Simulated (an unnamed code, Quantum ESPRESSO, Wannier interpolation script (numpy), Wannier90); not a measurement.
# Spin Hall response of AgPt, part 2 of 3

Wanted: a Wannier model of AgPt with spin–orbit coupling and its spin Hall conductivity.

Quantum ESPRESSO and Wannier90; PBE, plane waves, spinors with spin–orbit coupling; Wannier interpolation.

So far. Step 2 (SCF on spinors): The run, held to time reversal, converged; its Fermi energy lies at 20.01 eV on this program's zero.

**7. Check of the interpolation**

Level of this step: PBE plane-wave DFT on spinors with spin-orbit coupling, PseudoDojo norm-conserving fully relativistic potentials; Wannier interpolation (Wannier90).

Before any sum the model is held against the path.

Contents of w.win:

```
(the same file with)
geninterp = true
```

The run is started by

```bash
> OMP_NUM_THREADS=1 postw90.x w > geninterp.out
```

Output:

```text
[excerpt: banners, tables of k-points and intermediate centres left out]
                                    SYSTEM
                                    ------
                              Lattice Vectors (Ang)
                    a_1     2.783047   0.000000   0.000000
                    a_2    -1.391523   2.410189   0.000000
                    a_3     0.000000   0.000000   4.795107
                   Unit Cell Volume:      32.16399  (Ang^3)
                        Reciprocal-Space Vectors (Ang^-1)
                    b_1     2.257664   1.303463  -0.000000
                    b_2     0.000000   2.606926   0.000000
                    b_3     0.000000  -0.000000   1.310333
 *----------------------------------------------------------------------------*
 |   Site       Fractional Coordinate          Cartesian Coordinate (Ang)     |
 +----------------------------------------------------------------------------+
 | ag   1   0.00000   0.00000   0.50000   |    0.00000   0.00000   2.39755    |
 | pt   1   0.66667   0.33333   0.00000   |    1.39152   0.80340   0.00000    |
 *----------------------------------------------------------------------------*
 *-------------------------------- POSTW90 -----------------------------------*
 |  Number of Wannier Functions               :                36             |
 |  Number of electrons per state             :                 1             |
 |  Scissor shift applied to conduction bands :             0.000             |
 |  Number of valence bands                   :       not defined             |
 |  Fermi energy (eV)                         :             0.000             |
 |  Output verbosity (1=low, 5=high)          :                 1             |
 |  Timing Level (1=low, 5=high)              :                 1             |
[... cut ...]
 *----------------------------------------------------------------------------*
 *----------------------------------------------------------------------------*
 *------------------------Generic Band Interpolation--------------------------*
 |  Compute Properties at given k-points      :                 T             |
 |  Calculate band gradients                  :                 F             |
 |  Write data into a single file             :                 T             |
 *----------------------------------------------------------------------------*
 *---------------------------------- K-MESH ----------------------------------*
 +----------------------------------------------------------------------------+
 |                    Distance to Nearest-Neighbour Shells                    |
 |                    ------------------------------------                    |
 |          Shell             Distance (Ang^-1)          Multiplicity         |
 |          -----             -----------------          ------------         |
 +----------------------------------------------------------------------------+
 | The b-vectors are chosen automatically                                     |
 | The following shells are used:                       1,  2                 |
 +----------------------------------------------------------------------------+
 |                        Shell   # Nearest-Neighbours                        |
 |                        -----   --------------------                        |
 |                          1               6                                 |
 |                          2               2                                 |
 +----------------------------------------------------------------------------+
 | Completeness relation is fully satisfied [Eq. (B1), PRB 56, 12847 (1997)]  |
 +----------------------------------------------------------------------------+
 |                  b_k Vectors (Ang^-1) and Weights (Ang^2)                  |
 |                  ----------------------------------------                  |
 |            No.         b_k(x)      b_k(y)      b_k(z)        w_b           |
 |            ---        --------------------------------     --------        |
 +----------------------------------------------------------------------------+
 |                           b_k Directions (Ang^-1)                          |
 |                           -----------------------                          |
 |            No.           x           y           z                         |
 |            ---        --------------------------------                     |
 +----------------------------------------------------------------------------+
 Reading restart information from file w.chk :
 written on   at 02:03:57 ... done
 *---------------------------------------------------------------------------*
 |                      Generic Band Interpolation routines                  |
 *---------------------------------------------------------------------------*
 |                                All done.                                  |
 *---------------------------------------------------------------------------*
 *===========================================================================*
 *===========================================================================*
 All done: postw90 exiting
```

Wannier model against the run's bands. Electronic bands along the path, in eV, zero at the Fermi level; # counts the bands kept:

```tsv
point	#19	#20	#21	#22	#23	#24	#25	#26
Γ	-0.95	-0.95	-0.61	-0.61	-0.26	-0.26	4.38	4.38
halfway	-1.44	-1.44	-0.61	-0.61	4.32	4.32	4.54	4.54
M	0.55	0.55	1.09	1.09	3.52	3.52	7.30	7.30
halfway	-0.98	-0.82	2.61	2.85	3.80	4.04	7.91	8.31
K	-1.23	-1.20	4.02	4.06	5.17	5.20	5.72	5.82
halfway	-0.96	-0.89	-0.59	-0.52	4.77	4.79	5.47	5.51
Γ	-0.95	-0.95	-0.61	-0.61	-0.26	-0.26	4.38	4.38
halfway	-2.31	-2.31	-0.87	-0.87	-0.32	-0.26	7.21	7.21
A	-2.17	-2.17	-0.91	-0.91	-0.32	-0.32	12.87	12.87
halfway	-1.35	-1.35	-0.86	-0.86	-0.35	-0.35	12.87	12.87
L	0.54	0.54	1.02	1.02	1.49	1.49	6.10	6.10
```

The same for DFT:

```tsv
point	#19	#20	#21	#22	#23	#24	#25	#26
Γ	-0.95	-0.95	-0.61	-0.61	-0.26	-0.26	4.30	4.30
M	0.55	0.55	1.09	1.09	3.42	3.42	7.01	7.01
K	-1.23	-1.20	3.91	3.95	4.76	4.83	4.96	5.01
Γ	-0.95	-0.95	-0.61	-0.61	-0.26	-0.26	4.30	4.30
A	-2.17	-2.17	-0.91	-0.91	-0.32	-0.32	10.69	10.69
L	0.54	0.54	1.07	1.07	1.52	1.52	5.84	5.84
```

Read from the output:

* miss along the path near the Fermi energy, r.m.s.: 0.0164 eV
* miss along the path near the Fermi energy, largest: 0.1076 eV

**8. Interpolation on dense meshes**

The spin Berry curvature peaks sharply where spin–orbit coupling splits states near the Fermi energy, so the sum is repeated on finer meshes, and a temperature smooths the occupation step.

A script takes Wannier90's subspace and gauge as they are, with no iterations of its own, and reads the exact spin matrices. Pairs of states closer than 0.02 eV are damped in the spin and orbital sums (the key broadening serves the optics alone). Meshes are rounded to multiples of the Wannier mesh, and the results are averaged over the point group, which imposes its zeros and equalities. The key l_leaves_out drops the listed p shells from the orbital operator. 

Contents of berry.in:

```
seed = w
model = wannier90
reduce_mesh = true
fermi_energy = 20.01281
temperature = 300
threads = 4
electrons = 21
meshes = 30 30 15  72 72 36  102 102 51
outer_window = 11.05 60.57
frozen_window = 11.05 23.01
l_leaves_out = 2 5  # p shells of the metals
broadening = 0.05
plane = -0.0 -0.5 -0.5  0 1 0  0 0 1
plane_points = 61
node_window = 0.2
node_mesh = 14
```

The run is started by

```bash
> python berry.py berry.in
```

Output:

```text
Wannier interpolation of Berry-phase quantities

 bands 74, functions 36, k-points 108 (6 6 3), neighbours 8
 states in the outer window: 66 to 72; frozen: 20 to 24
 subspace: Omega_I = 26.8928 A^2 [...]; least singular value of the projections 1.36e-01; [...]; share on the trial orbitals 0.9931
 total spread 46.7729 A^2
   n      centre (A)                     spread (A^2)
   1    0.0000    0.0000    2.3976     1.8377
   2    0.0000    0.0000    2.3976     1.8377
   3    0.0000    0.0000    2.3976     1.8778
   4    0.0000    0.0000    2.3976     1.8778
   5    0.0000   -0.0723    2.3976     1.9656
   6    0.0000   -0.0723    2.3976     1.9656
[...]
sums are averaged over 24 operations of the point group (12 with time reversal)
 Fermi level of the model for 21 electrons at 300 K: 20.0323 eV (+19 meV from the typed one)
 model ready after 10 s

 anomalous Hall conductivity at the Fermi level (S/cm)
   mesh            T = 0: yz          zx          xy    |  T: yz          zx          xy       seconds   points summed
   30   30   15          0.0         0.0         0.0  |         0.0         0.0         0.0      10.6     13500
   72   72   36          0.0         0.0         0.0  |         0.0         0.0         0.0      11.2     14364
  102  102   51          0.0         0.0         0.0  |         0.0         0.0         0.0      24.8     32076
 mesh 30 30 15: spin Hall z:xy x:yz y:zx     944.3    1048.6    1111.6; orbital    1676.9     134.5     848.4; Nernst   0.000   0.000   0.000
 mesh 72 72 36: spin Hall z:xy x:yz y:zx    1112.0     894.1    1096.7; orbital    1720.7     107.0     844.1; Nernst   0.000   0.000   0.000
 mesh 102 102 51: spin Hall z:xy x:yz y:zx    1023.0     931.4    1113.2; orbital    1700.4     109.4     846.6; Nernst   0.000   0.000   0.000
 largest part removed by the averaging on the shifted mesh 30 30 15 (noise of model and mesh): ahc 22, shc 42, ohc 77

 at the Fermi level, T = 300 K: states below 20.999, density of states 0.897 /eV a cell
[...]
plasma energies xx yy zz (eV):    6.938    6.938    4.762
[...]
spin Hall conductivity ((hbar/e) S/cm); rows current, columns field
   x         0.0        0.0        0.0
             0.0        0.0      931.4
             0.0    -1113.2        0.0
   y         0.0        0.0     -931.4
             0.0        0.0        0.0
          1113.2        0.0        0.0
   z         0.0     1023.0        0.0
         -1023.0        0.0        0.0
             0.0        0.0        0.0
 orbital (atom-centred) Hall conductivity ((hbar/e) S/cm); rows current, columns field
   x         0.0        0.0        0.0
             0.0        0.0      109.4
             0.0     -846.6        0.0
   y         0.0        0.0     -109.4
             0.0        0.0        0.0
           846.6        0.0        0.0
   z         0.0     1700.4        0.0
         -1700.4        0.0        0.0
             0.0        0.0        0.0
[...]
curvature map on 61 x 61 points: largest |Omega| x y z (A^2)       39.0        0.0        0.0

 touching points of neighbouring bands within 0.2 eV: 12 found (3 s; the search isn't exhaustive)
    k (fractional)              lower band  E-EF (eV)  Chern number
   0.2321   0.1477   0.0000       21      -0.011 line or unresolved
   0.1477   0.2321   0.0000       21      -0.011 line or unresolved
  -0.1962   0.3733   0.0000       21      -0.090 line or unresolved
   0.3733  -0.1962   0.0000       21      -0.090 line or unresolved
   0.0000   0.3218   0.5000       23      -0.090 line or unresolved
   0.3218   0.0000   0.5000       23      -0.090 line or unresolved
   0.0000   0.3903   0.0000       21       0.188 line or unresolved
   0.3903   0.0000   0.0000       21       0.188 line or unresolved
   0.3461  -0.3461   0.0000       21      -0.189 line or unresolved
  -0.3461   0.3461   0.0000       21      -0.189 line or unresolved
   0.3259  -0.3259  -0.5000       23      -0.065 line or unresolved
  -0.3259   0.3259   0.5000       23      -0.065 line or unresolved

 done after 66 s
```

Elapsed: 67 s, on 4 threads; peak memory 0.49 GiB.

The model follows the run's bands within 1.5 eV of the Fermi energy to 16 meV r.m.s. and 108 meV at worst, inside the 50 and 400 meV that were set as limits.

On the meshes from coarse to fine the spin Hall component z:xy at 300 K reads 944, 1112 and 1023 (hbar/e) S/cm. The last step changes it by about 9 %.

T = 300 K, mesh [102, 102, 51]. Spin Hall conductivity against shift of the Fermi energy, zero at the neutral filling; values in (hbar/e) S/cm:

```tsv
shift of the Fermi energy (eV)	z:xy	x:yz	y:zx
-1.50	-231	-366	280
-1.40	20.2	-96.8	330
-1.35	224	54.7	416
-1.25	637	519	406
-1.20	766	863	271
-1.10	757	1506	12.1
-1.00	156	680	11.3
-0.95	-151	202	206
-0.85	-277	488	629
-0.75	215	650	675
-0.70	506	783	640
-0.60	895	945	609
-0.55	1009	906	600
-0.45	1170	993	585
-0.35	1243	1109	757
-0.30	1280	1089	839
-0.20	1217	1053	963
-0.10	1102	989	1059
-0.05	1103	942	1083
0.00	1023	931	1113
0.05	1011	896	1119
0.10	987	882	1120
0.20	958	840	1096
0.30	943	805	1057
0.35	964	799	1026
0.45	992	745	945
0.55	1106	679	831
0.60	948	641	748
0.70	592	574	644
0.75	469	535	605
0.85	246	475	567
0.95	83.4	424	531
1.00	25.5	398	518
1.10	-66.1	344	500
1.20	-94.3	275	462
1.25	-126	267	457
1.35	-127	211	397
1.40	-140	206	380
1.50	-151	163	333
```

The orbital current is built from atom-centred L of d and f shells and p of p-block atoms; its size, and at times its sign, hang on that choice and on the model.

T = 300 K, mesh [102, 102, 51]. The orbital Hall conductivity by shift of the Fermi energy, zero at the neutral filling; values in (hbar/e) S/cm:

```tsv
shift of the Fermi energy (eV)	z:xy	x:yz	y:zx
-1.50	2790	1891	2096
-1.40	2877	1505	2185
-1.30	2817	1273	1874
-1.20	2617	1145	1968
-1.10	2499	653	2041
-1.00	2652	287	1460
-0.90	2513	199	1263
-0.80	2468	283	1003
-0.65	2269	458	728
-0.55	2106	64.7	748
-0.45	2058	-6.2	745
-0.35	1974	59.1	786
-0.25	1880	78.3	810
-0.15	1802	93.4	821
-0.05	1741	105	837
0.00	1700	109	847
0.05	1682	110	858
0.15	1628	109	878
0.25	1589	105	901
0.35	1562	96.7	933
0.45	1498	83.9	960
0.55	631	65.3	350
0.65	69.1	50.8	-110
0.80	238	40	124
0.90	338	38.6	274
1.00	398	41.9	374
1.10	433	46.5	440
1.20	441	55.4	466
1.30	440	76.5	479
1.40	447	98.4	488
1.50	447	119	494
```

Sign(Ω) log10(1 + |Ω|/Å²), Ω along x of the filled states over k along [0.0, 1.0, 0.0] and k along [0.0, 0.0, 1.0].

Ten even steps from '_' (-1.33) to '@' (1.33), each cell a mean:
```
****##%%##++++++++========================++++++++##%%##****
##%%@@@@####++++++++++================++++++++++####@@@@%%##
%%@@@@%%******++++++++++============++++++++++******%%@@@@%%
@@@@##********++++++++++============++++++++++********##@@@@
@@@@##**++++++++++========================++++++++++**##@@@@
%%%%**++++++++++++========================++++++++++++**%%%%
####**++++++++++============================++++++++++**####
####**++++++++==========--========--==========++++++++**####
******++++++++================================++++++++******
++++++++++++++================================++++++++++++++
++++++++++++====================================++++++++++++
==============++++++++++++++====++++++++++++++==============
==============++++++++++++++====++++++++++++++==============
------========++++++++++++++====++++++++++++++========------
::::--========++++++++++**++====++**++++++++++========--::::
::::--==========++++++++++========++++++++++==========--::::
....--============++++++++========++++++++============--....
____::--==========++++++============++++++==========--::____
____::--------================================--------::____
..____..------================================------..____..
::..____::::====================================::::____..::
----::..::========================================::..::----
```
Columns: k along [0.0, 1.0, 0.0] from -0.5 to 0.5; rows upwards: k along [0.0, 0.0, 1.0] from -0.5 to 0.5.

Touching points found near the Fermi energy:

```tsv
k1	k2	k3	lower band of the model	E - EF (eV)	Chern number (0: line or unresolved)
0.2321	0.1477	0	21	-0.011	0
0.1477	0.2321	0	21	-0.011	0
-0.1962	0.3733	0	21	-0.09	0
0.3733	-0.1962	0	21	-0.09	0
0	0.3218	0.5	23	-0.09	0
0.3218	0	0.5	23	-0.09	0
0	0.3903	0	21	0.188	0
0.3903	0	0	21	0.188	0
0.3461	-0.3461	0	21	-0.189	0
-0.3461	0.3461	0	21	-0.189	0
0.3259	-0.3259	-0.5	23	-0.065	0
-0.3259	0.3259	0.5	23	-0.065	0
```

[end of part 2 of 3]

[Logs and program files are shortened in this print: banners, set-up blocks, solver, clock and traceback lines can be left out without a mark of their own.]

[Logs are printed without paths, hosts, clocks, repeated set-up lines and the standing remarks that a program may print on its own settings, such as how far it seeks lower states.]

[Hosts, paths, dates, database ids (printed as entryN), source tags and the programs' standing remarks are cut or masked in the printed files.]

[Where a cell is said to come from a database of computed structures, the database is the Materials Project.]

[Lattice constants of own cells that a recipe calls measured were typed without a cited source.]

[This study's Quantum ESPRESSO runs used version 7.5.]
